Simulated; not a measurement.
# The complex V_B-V_O in GaBO3 (R-3c) at charge −1, part 2 of 2

Aim: the structure, spin and electronic states of V_B-V_O in GaBO3 (R-3c) with charge −1. The model is a cell of 80 host atoms with 1 B and 1 O taken out.

Plane-wave PAW DFT, PBEsol; relaxation and single points of a defect supercell at fixed charge in a uniform background.

So far: Set-up; Geometry, PBEsol.

### 3. Single point on the relaxed structure

Level of this step: plane-wave PAW DFT, PBEsol; single point of a charged defect supercell on the structure relaxed with PBEsol.

Defect states can disperse in a cell of this size, so the energy is taken again at a 2×2×2 shifted mesh, on the relaxed structure. This run also reports how far each state near the gap is spread.

The sampling is now a 2×2×2 shifted mesh.

The input, qm1.point/input.yaml:

```yaml
crystal:
  checkpoint: "../qm1.relax.run"
  host: checkpoint
total_charge: -1
basis:
  ecutwfc: 420
  xc_grid: 2
hamiltonian:
  xc: pbesol
kpoints:
  mp_grid: { grid: [2, 2, 2], shift: [0.5, 0.5, 0.5] }
scf:
  occupations: { method: fermi_dirac, width: 0.01 }
  max_iter: 60
output:
  forces: true
  eigenvalues: true
  charged_corrections:
    epsilon: [3.9, 3.9, 3.48]
    static_epsilon: [10.39, 10.39, 11.08]
    defect_position: [0.625, 0.549731, 0.200269]
  eigenstates: { localisation: true }
  populations: true
  band_densities: [{ bands: [v1, v1] }, { bands: [c1, c1] }]
  write_density: true
  write_potential: true
  volumetric_format: npy
checkpoint:
  read: "../qm1.relax.run"
  write: "../qm1.point.run"
  compress: false
  write_wavefunctions: false
  write_every: 100000
```

Command:

```sh
> dft run input.yaml --threads 4 --pin off --max-ram 14131MiB --backend cpu --events-out ev --progress --plain --runs-dir out
```

Numbers of over 12 decimals in the logs are rounded to 6 here.

Output:

```text
[...]
crystal.checkpoint: the structure is that of <dir>, a `relax` run, at its step 7: its result, under pbesol at a charge of -1 e; 78 atoms read, 0 with a starting moment; crystal.structure_sha256 for this input is
[...]
Crystal: 78 atoms, lattice volume = 688.139 Å³
Basis set: ecut = 420 eV, 13447 PW (Γ), exchange–correlation on 150×150×150 points (8 copies of the dense FFT grid, shifted against one another)
Bands: 346, of which v1, the nominal top of the filled ones, is band 268 counted from 1 (267 counted from 0)
Symmetry: 1 space group operations
[...]
k-points: 4 of 8 (time reversal used)
[...]
Stability of the state it starts from, as read at its close in the unpolarized treatment: not read negative (Ritz values of 1 − χ₀K, real part plus size of imaginary part, from 1.1 to 1.3, by its mixing steps under no symmetry)
[...]
iter 1 solved again at ethr=1.30e-6 eV; its pass at ethr=3.10e-3 eV (dr2=6.99e-3 eV) is discarded
[...]
SCF iter   8: F=-88578.032242 eV  HF=-88578.032242 eV  |F-HF|=1.27e-8  |Δ(HF+E_count)|=   1.36e-7  Δρ=1.28e-6  dr2=1.48e-8  ethr=1.87e-11  ⟨swp⟩=11.5  Hψ=9544  notcnv=0
SCF 1 converged in 8 iterations: F = -88578.032242 eV  dr2 = 1.48e-8
[...]
SCF converged after 8 iterations
Free energy (F): -88578.032242 eV
[...]
Internal energy: -88578.032242 eV  (E = F + TS)
E sigma→0 (E₀):  -88578.032242 eV
Fermi energy:    10.155427 eV
[...]
--- Forces (eV/Å), atoms counted from 1 ---
  atom   1  Ga    -0.00245464     0.00172346     0.00468700
  atom   2  Ga    -0.00221109    -0.00137335    -0.00396973
  [... 22 atoms left out ...]
  atom  25  O      0.05136303     0.00600262    -0.00985048
  [... 1 atom left out ...]
  atom  27  O     -0.01972073    -0.03409161    -0.00483069
  atom  28  O      0.00721594    -0.02816910    -0.01223709
  [... 12 atoms left out ...]
  atom  41  Ga    -0.03543936    -0.00376528     0.02766255
  [... 3 atoms left out ...]
  atom  45  O      0.03346310    -0.00289440     0.00215748
  [... 2 atoms left out ...]
  atom  48  O      0.01966733     0.05663391    -0.00224739
  [... 17 atoms left out ...]
  atom  66  O      0.02280627    -0.02093574     0.00662107
  [... 1 atom left out ...]
  atom  68  O     -0.05655462     0.01185528     0.00542661
  [... 1 atom left out ...]
  atom  70  Ga     0.01521637     0.03358681    -0.03426149
  [... 4 atoms left out ...]
  atom  75  O     -0.03276893    -0.04390199     0.01362980
  [... 3 atoms left out ...]
  max |Σ_I F_I| component: 1.13e-5 eV/Å
[...]
F Makov-Payne    = n/a  (the rows are of the electrons' constant alone; dft place-levels tells what screens the charge)
[...]
--- Band table (eV) ---
[...]
[... further k-points left out ...]
--- Löwdin populations: 78 sites ---
  site symbol       q [e]
     0     Ga     11.9830
     1     Ga     11.9828
  [... 22 atoms left out ...]
    24      O      6.6929
  [... 1 atom left out ...]
    26      O      6.4914
    27      O      6.4838
  [... 12 atoms left out ...]
    40     Ga     11.9423
  [... 3 atoms left out ...]
    44      O      6.4913
  [... 2 atoms left out ...]
    47      O      6.4793
  [... 17 atoms left out ...]
    65      O      6.4838
  [... 1 atom left out ...]
    67      O      6.4793
  [... 1 atom left out ...]
    69     Ga     11.9424
  [... 4 atoms left out ...]
    74      O      6.6929
  [... 3 atoms left out ...]
  spilling = 0.004560 (of n_electrons = 536.000000)
--- Band densities, each state counted as filled ---
  window                                       electrons  max residual (eV)  cut levels
  bands: [v1, v1]                               2.000000             2.5e-9           0
  bands: [c1, c1]                               2.000000             2.4e-4           0
```

The job ended after 1.7 min (4 threads of Arm Neoverse V1, shared host; peak memory 4.4 GiB; 6.6 min of CPU time).

Reading the cycles: dr2 is the Hartree energy of the density residual (eV), the measure of convergence; HF is the Harris–Foulkes estimate of the energy, which meets the free energy F at convergence.

Under PBEsol at a 2×2×2 shifted mesh the largest force component on this structure is 0.06 eV/Å.

States next to the filling edge at the first k-point, on the run's own zero (eigenstates.tsv). The participation number counts the atoms that a state is spread over, of 78; bands count from 0.

```tsv
spin	band	energy (eV)	occupation	participation	largest share on	share
both	262	7.234	2.00	28.8	O17	0.07
both	263	7.249	2.00	28.6	O73	0.07
both	264	7.944	2.00	4.1	O25	0.35
both	265	8.530	2.00	3.0	O75	0.53
both	266	8.537	2.00	2.9	O25	0.53
both	267	9.157	2.00	3.2	O25	0.40
both	268	11.154	0.00	28.0	Ga41	0.11
both	269	11.870	0.00	51.2	Ga41	0.05
both	270	12.563	0.00	23.4	Ga41	0.13
both	271	12.744	0.00	31.6	Ga70	0.10
both	272	13.072	0.00	35.0	Ga50	0.09
```

Under PBEsol at the first k-point of a 2×2×2 shifted mesh, the highest filled state is spread over 3 of 78 atoms, and the lowest empty one, 2.00 eV above it, is spread over 28 of 78 atoms.

Valence electrons by atom (Löwdin), nearest atoms first, with the excess over far atoms of the same element, which can also hold differences between inequivalent host sites (the log counts sites from 0):

```tsv
atom	distance from the centre (Å)	electrons	excess
O75	1.93	6.693	0.199
O25	1.93	6.693	0.199
Ga41	2.61	11.942	-0.041
Ga70	2.61	11.942	-0.041
O66	2.64	6.484	-0.010
O28	2.64	6.484	-0.010
O48	2.80	6.479	-0.014
O68	2.80	6.479	-0.014
```

Smooth density of the highest filled band in the ac plane at fractional y = 0.550, through the centre, with atoms of Ga and O within 0.45 Å of it.

Values in Å⁻³, 13 rows by 16 columns, each cell a mean:
```
0.00 0.00 0.00 0.00 0.00 0.00 0.00 0.00 0.00 0.00 0.00 0.00 0.02 0.20 0.11 0.02
0.00 0.00 0.00 0.00 0.00 0.00 0.00 0.00 0.00 0.00 0.00 0.00 0.00 0.04 0.07 0.03
0.00 0.01 0.00 0.00 0.00 0.00 0.00 0.00 0.00 0.00 0.00 0.00 0.00 0.01 0.01 0.00
0.00 0.01 0.00 0.00 0.00 0.00 0.00 0.00 0.00 0.00 0.00 0.00 0.00 0.01 0.02 0.00
0.00 0.00 0.00 0.00 0.00 0.00 0.00 0.00 0.00 0.00 0.00 0.00 0.00 0.00 0.00 0.00
0.00 0.00 0.00 0.00 0.00 0.00 0.00 0.00 0.00 0.00 0.00 0.00 0.00 0.00 0.00 0.00
0.00 0.00 0.00 0.00 0.00 0.00 0.00 0.00 0.00 0.00 0.00 0.00 0.00 0.00 0.00 0.00
0.00 0.00 0.00 0.00 0.00 0.00 0.00 0.00 0.00 0.00 0.00 0.00 0.00 0.00 0.00 0.00
0.00 0.00 0.00 0.00 0.00 0.00 0.00 0.00 0.00 0.00 0.00 0.00 0.00 0.00 0.00 0.00
0.00 0.00 0.00 0.00 0.00 0.00 0.00 0.00 0.00 0.00 0.00 0.00 0.00 0.00 0.00 0.00
0.00 0.00 0.00 0.00 0.00 0.00 0.00 0.00 0.00 0.00 0.00 0.00 0.00 0.00 0.00 0.00
0.00 0.00 0.00 0.00 0.00 0.00 0.00 0.00 0.00 0.00 0.00 0.01 0.02 0.00 0.00 0.00
0.00 0.00 0.00 0.00 0.00 0.00 0.00 0.00 0.00 0.00 0.00 0.01 0.02 0.02 0.01 0.00
```
Columns run along a (10.8 Å), rows up along c (10.8 Å). Atoms in or near the plane, at fractional coordinates: Ga at (0.98, 0.00), O at (0.38, 0.23), Ga at (0.00, 0.50), O at (0.37, 0.74), Ga at (0.50, 0.00), O at (0.87, 0.23), Ga at (0.48, 0.52), O at (0.88, 0.72).

Smooth density of the lowest empty band in the ac plane at fractional y = 0.550, through the centre, with atoms of Ga and O within 0.45 Å of it.

Ten even steps from '_' (-0.26 × 1e-2 Å⁻³) to '@' (9.66 × 1e-2 Å⁻³), each cell a mean:
```
____________________________________________________________
____________________________________________________________
____________________________________________________________
____________________________________________________________
____________________________________________________________
____________________________________________________________
____________________....__________________________..________
______________________....__________________________....____
____________________________________________________________
____________________________________________________________
______________________..::::....____________________________
________________..--..__--::__--::__________________________
__________________..::__..++====++::________________________
__________________________--%%@@@@++::______________________
__________________________..++%%@@%%==..____________________
__________________________..::==****==::..__________________
____________________________..::--==--::..__________________
______________________________....::::::..______..__________
______________________....______..........______..::________
________________________..__________....__________..________
____________________________________________________________
____________________________________________________________
____________________________________________________________
________________________________________________..__________
```
Columns run along a (10.8 Å), rows up along c (10.8 Å). Atoms in or near the plane, at fractional coordinates: Ga at (0.98, 0.00), O at (0.38, 0.23), Ga at (0.00, 0.50), O at (0.37, 0.74), Ga at (0.50, 0.00), O at (0.87, 0.23), Ga at (0.48, 0.52), O at (0.88, 0.72).

Valence density in the ac plane at fractional y = 0.550, through the centre, with atoms of Ga and O within 0.45 Å of it. It is the smooth field of the valence electrons, not physical close to the nuclei.

Ten steps, logarithmic in the rise over the least value, from '_' (0 e/Å³) to '@' (16 e/Å³), each cell a mean:
```
%%==::..______..--====----++%%%%++::..______..--++++====##@@
**==::....______..::----::::==++++--....______..--====----**
----::..______................::--::....______....::::::::::
::::::..____....::::....____..::::::..______................
::------..____::==++==--..__..::--==--..____..--==--::..__..
::--++++--..__..==**##**==....::==++++--......--****++--..__
..::==++++--....::++####**--....::==++++--....::++####**--..
__..::==++==::....::==****==::....::======::....--++##**==::
..__..::------::....::--==--::..__..::------::....::==++==::
..______..::----::::..::----::..______..::----::....::----::
::..______..::--====----++##**--..______..::====--::::--==--
++::..______..--==++==--==%%@@##--..______..--++++==--==**##
##==::..______..--==++==--++####==::....____..--++==----++%%
++==--....______..::----::::--==--::....______..::----::::==
::::::....________....................______................
::::::....____..........__________________....::::..______..
::--==--..____..------::..________________..::--==--::..__..
::==++++--..__..--++****--..________________::==**##++--..__
..::==++++--..__::==####**==..______________..--**####++--..
__..::======::....::++**##++::________________..--**##**==..
____..::------::....::--====--..________________..::====--::
..______..::----::....::::--::..__________..........::--::::
..________..::======::::--====::..________..--==--::--====--
==::..______..--++++==--==##%%**::..______..--==++==--++%%%%
```
Columns run along a (10.8 Å), rows up along c (10.8 Å). Atoms in or near the plane, at fractional coordinates: Ga at (0.98, 0.00), O at (0.38, 0.23), Ga at (0.00, 0.50), O at (0.37, 0.74), Ga at (0.50, 0.00), O at (0.87, 0.23), Ga at (0.48, 0.52), O at (0.88, 0.72).

From the caveats of place-levels on the PBEsol run of this state at a 2×2×2 shifted mesh, each cut to its opening words:

- charge −1: it parts from the run at its places by a charge that spreads by about 2.1 Å along one vector (1.3 Å or more is wide), by its potential at epsilon [3.9, 3.9, [...]
- charge −1: its displacements don't fall off away from the defect: farther atoms stand 0.051 Å off the host's places

### 4. Summary of results

* charge: −1
* total moment: none, the run has no spin polarisation
* energy gained in the first finished relaxation of this state as set up: 4.65 eV, from the randomly displaced start
* largest displacement from the ideal sites: 0.24 Å
* atoms nearest to the centre: O 1.93, O 1.93, Ga 2.61, Ga 2.61, O 2.64, O 2.64 Å
* highest filled state at the first k-point: spread over 3 of 78 atoms
* lowest empty state at the first k-point: 2.00 eV above it, spread over 28 of 78 atoms

At charge −1 the cell relaxes by 4.65 eV from its start (a figure that depends in part on that start) in its first finished relaxation; after the last one (PBEsol) atoms stand up to 0.24 Å from the ideal sites; at the first k-point the highest filled state is spread over 3 of 78 atoms and the lowest empty one lies 2.00 eV above it. place-levels (PBEsol) holds charge −1 at 0 μB (lowest) and 2 μB (2.06 eV over the lowest), and puts (0/−1) at 1.81 eV and (−1/−2) at 4.07 eV above the valence top, with a gap of 4.17 eV. The energy fell by 4.654 eV from the randomly displaced start; against the sites as typed, Ga70 ends farthest off, by 0.24 Å, once the mean shift is taken out. Against a neutral run at the same places, place-levels reads the difference in charge as wide (2.10 Å where it is widest against the cell, wide from 1.32 Å); the carrier so read can be that of either run. Limits: PBEsol makes the gap too small and tends to spread out bound carriers.

[Logs are printed without paths, hosts, clocks, repeated set-up lines and the standing remarks that a program may print on its own settings, such as how far it seeks lower states.]

[Hosts, paths, dates, database ids (printed as entryN), source tags and the programs' standing remarks are cut or masked in the printed files.]

[A defect's name tells the site on which it was built; relaxed atoms can leave that site.]

[For some hosts the program warned that the k-mesh of the response run may be too coarse for force constants and the static dielectric constant; such warnings are not shown here.]
